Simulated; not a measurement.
# GaP (F-43m): modes against uniaxial strain along [001], part 2 of 2

Wanted: the shifts of the zone-centre modes of GaP (F-43m) with strain.

DFT LDA, scalar-relativistic, plane waves, PAW; PAW set soft_1.

So far, gap on the k-mesh (eV): step 2 (relaxation) 1.43; step 3 (tight relaxation) 1.39; step 5 (relaxation of a member: uniaxial strain of +4 % along [001]) 1.17.

### 7. Relaxation of a member: uniaxial strain of -4 % along [001] (continued)

The steps of the relaxation:

```csv
step,energy less that of the first step (eV),largest force component (eV/Å),pressure (GPa),volume (Å³)
1,0.0000,0.0000,1.95,38.35
2,-0.0005,0.0000,1.49,38.53
3,-0.0006,0.0000,1.27,38.62
4*,-0.0006,0.0000,1.27,38.62
```

Relaxation steps marked * repeat the geometry before them on a plane-wave basis chosen anew for their cell, so energy and pressure can jump there.

Forces are held to the 8 operations that the run works with; a distortion that breaks them can't arise in this run.

```csv
"conventional cell, symmetrised",before,after,change
a (Å),3.850,3.863,+0.3 %
b (Å),3.850,3.863,+0.3 %
c (Å),5.176,5.176,+0.0 %
volume (Å³/atom),19.18,19.31,+0.7 %
```

Final coordinates:

```cif
data_structure
_symmetry_space_group_name_H-M 'P 1'
_symmetry_Int_Tables_number 1
_cell_length_a 3.7627
_cell_length_b 3.7627
_cell_length_c 3.8628
_cell_angle_alpha 59.116
_cell_angle_beta 59.116
_cell_angle_gamma 61.769
_cell_volume 38.62
loop_
_atom_site_label
_atom_site_type_symbol
_atom_site_fract_x
_atom_site_fract_y
_atom_site_fract_z
_atom_site_occupancy
P1 P 0.75000 0.75000 0.75000 1
Ga2 Ga 0.00000 0.00000 0.00000 1
```

Numbers from this step:

```yaml
pressure: 1.273 GPa
gap_on_the_k_mesh: 0.8462 eV
volume_per_atom: 19.31 Å³
```

The forces vanish by symmetry.

Between step 5 and this run (strain -4 %) the value for the gap on the k-mesh moves from 1.17 eV to 0.846 eV.

### 8. Modes of this member: uniaxial strain of -4 % along [001]

The zone-centre modes follow for uniaxial strain of -4 % along [001], with the response to a field.

File input.yaml:

```yaml
crystal:
  lattice:
    - [0.0, 2.7314450367, 2.5878774641]
    - [2.7314450367, 0.0, 2.5878774641]
    - [2.7314450367, 2.7314450367, 0.0]
  atoms:
    - { symbol: P, position: [0.75, 0.75, 0.75] }
    - { symbol: Ga, position: [0.0, 0.0, 0.0] }
kpoints:
  mp_grid: { grid: [12, 12, 12] }
hamiltonian:
  xc: lda
  pseudopotentials: { kind: paw, paw: { folder: soft_1 }, xc_functional: pbe }
scf:
  occupations: { method: fixed }
output:
  eigenvalues: true
phonons:
  method: dfpt
  dielectric: true
  rigid_motions: translations
```

Command:

```sh
dft run input.yaml --threads 4 --pin off --max-ram 10240MiB --backend cpu --events-out ev --progress --plain --runs-dir out
```

Run time: 1.9 min. Hardware: 4 threads of Arm Neoverse V1, shared host; peak memory 1.7 GiB.

This step gave:

```
sum-rule residual before enforcement                    : 7.74e-5 eV/Å²
miss of the charge sum rule                             : 1.50e-4 e
estimated error of the dielectric tensor                : 0.03111
estimated error of the Born charges                     : 0.01360 e
highest optical mode at the zone centre (no LO-TO term) : 371.3 cm⁻¹
lowest optical zone-centre mode                         : 367.5 cm⁻¹
mean high-frequency dielectric constant                 : 10.64
largest Born charge (third of the trace)                : -2.034 e
mean static dielectric constant                         : 12.44
top of the zone-centre spectrum with the field          : 402.9 cm⁻¹
```

Without the LO-TO term. Patterns of degenerate modes are one choice out of their space. Modes at Γ, with each element's share of the kinetic energy:

```csv
mode,frequency (cm⁻¹),symmetry,P %,Ga %
1,0.0,acoustic,31,69
2,0.0,acoustic,31,69
3,0.0,acoustic,31,69
4,367.5,B2,69,31
5,371.3,E,69,31
6,371.3,E,69,31
```

Transverse modes. Lines of the infrared spectrum (strongest = 100):

```csv
position (cm⁻¹),label,relative intensity
368,B2,40
371,E,100
```

Without the LO-TO term the lowest optical mode is real, 368 cm⁻¹, and the highest lies at 371.3 cm⁻¹.

The log warns of the k mesh: “the force constants stand on the 12×12×12 k-mesh, whose period is 12.98 times the interband length at k = (0.0000, 0.0000, 0.0000), direct gap 1.790 eV, under 14: take them and everything formed from them as unconverged”. So the frequencies of this run count as unconverged too.

### 9. The series together

The members are set side by side, also those not shown above.

Stress is positive in compression; energies are extrapolated to zero smearing, and E0 is that at rest; the axis is the direction of the strain; the edges not held and the atoms are relaxed in each cell. State of the crystal along the series:

```csv
strain (%),stress along the axis (GPa),free strain along [100] (%),free strain along [010] (%),E - E0 (meV/atom),gap on mesh (eV),ε∞ along the axis,"ε∞ across the axis, mean",ε0 along the axis,"ε0 across the axis, mean","largest Born charge in size, a third of the trace (e)","top mode with the field, highest of q along x, y and z (cm⁻¹)"
-4,3.812,1.326,1.326,9.74,0.8462,10.27,10.82,11.82,12.74,2.034,402.9
-3,2.92,0.9783,0.9783,5.527,0.9809,10.34,10.75,11.96,12.65,2.035,401.3
-2,1.986,0.6414,0.6414,2.478,1.116,10.43,10.7,12.11,12.57,2.037,399.5
-1,1.013,0.3151,0.3151,0.6239,1.251,10.53,10.66,12.29,12.51,2.041,397.5
0,0.002337,0,0,0,1.387,10.64,10.64,12.48,12.48,2.047,395.3
1,-1.041,-0.304,-0.304,0.6305,1.33,10.76,10.63,12.69,12.46,2.054,394.9
2,-2.114,-0.5973,-0.5973,2.539,1.274,10.9,10.63,12.92,12.46,2.062,394.2
3,-3.212,-0.8796,-0.8796,5.745,1.22,11.05,10.65,13.18,12.48,2.072,393.3
4,-4.332,-1.151,-1.151,10.26,1.167,11.21,10.69,13.45,12.53,2.083,392.1
```

Without the LO-TO term; optical modes are counted from below at rest and tracked from member to member by their patterns, and modes that stay within 0.3 cm⁻¹ of each other stand once; labels, where given, are those at rest; the edges not held and the atoms are relaxed in each cell. Optical modes along the series:

```csv
strain (%),"optical mode 1 T2, doublet (cm⁻¹)","optical mode 2 T2, singlet (cm⁻¹)"
-4,371.3,367.5
-3,370,367.3
-2,368.5,366.8
-1,366.8,366
0,365,365
1,362.9,363.6
2,360.7,362
3,358.4,360.1
4,355.9,357.9
```

Value and slope at zero strain of a cubic (a lower polynomial where under five rows exist) through the rows within 2 % of rest. Slopes at rest:

```csv
mode,frequency (cm⁻¹),shift per percent of strain (cm⁻¹),shift per GPa of compressive stress (cm⁻¹)
"optical mode 1 T2, doublet",365,-1.95,1.9
"optical mode 2 T2, singlet",365,-1.2,1.17
```

### 10. Results

| Item | Value |
| --- | --- |
| members | 9 |
| highest optical mode at the zone centre (no LO-TO term), at rest | 365.0 cm⁻¹ |
| Young’s modulus along [001] | 103 GPa |
| optical mode 1 T2, doublet, shift per percent | -1.95 cm⁻¹ |
| optical mode 2 T2, singlet, shift per percent | -1.20 cm⁻¹ |

**Reading.** The stress changes by 1.03 GPa for each percent, a Young’s modulus of 103 GPa along [001]. For each percent the free edge responds with -0.31 %. The strain lowers the symmetry: the level at 365.0 cm⁻¹ splits, into 371.3 and 367.5 cm⁻¹ at -4 %. The fastest shift in the table of slopes is -1.9 cm⁻¹ for each percent (optical mode 1 T2, doublet), or 1.9 cm⁻¹ for each GPa of compressive stress. For small strain, the measured shift of a line that Raman or infrared light can see, divided by its slope, estimates the stress, if the state of stress is of this kind. For infrared-active modes these slopes hold for the transverse lines; longitudinal ones carry the field and shift otherwise. With the field response the log warns that the k mesh is coarse for the force constants too, so the frequencies are to be taken as unconverged. These are harmonic frequencies at zero temperature: anharmonic shifts, linewidths and thermal expansion are left out. The PAW files were made for PBE; the program adapts parts of them to the functional of the run, but their partial waves stay those of PBE, an approximation that was not tested in this session. Only the zone centre was solved, so an instability at another wavevector cannot show here.

[Logs are printed without paths, hosts, clocks, repeated set-up lines and the standing remarks that a program may print on its own settings, such as how far it seeks lower states.]

[Hosts, paths, dates, database ids (printed as entryN), source tags and the programs' standing remarks are cut or masked in the printed files.]
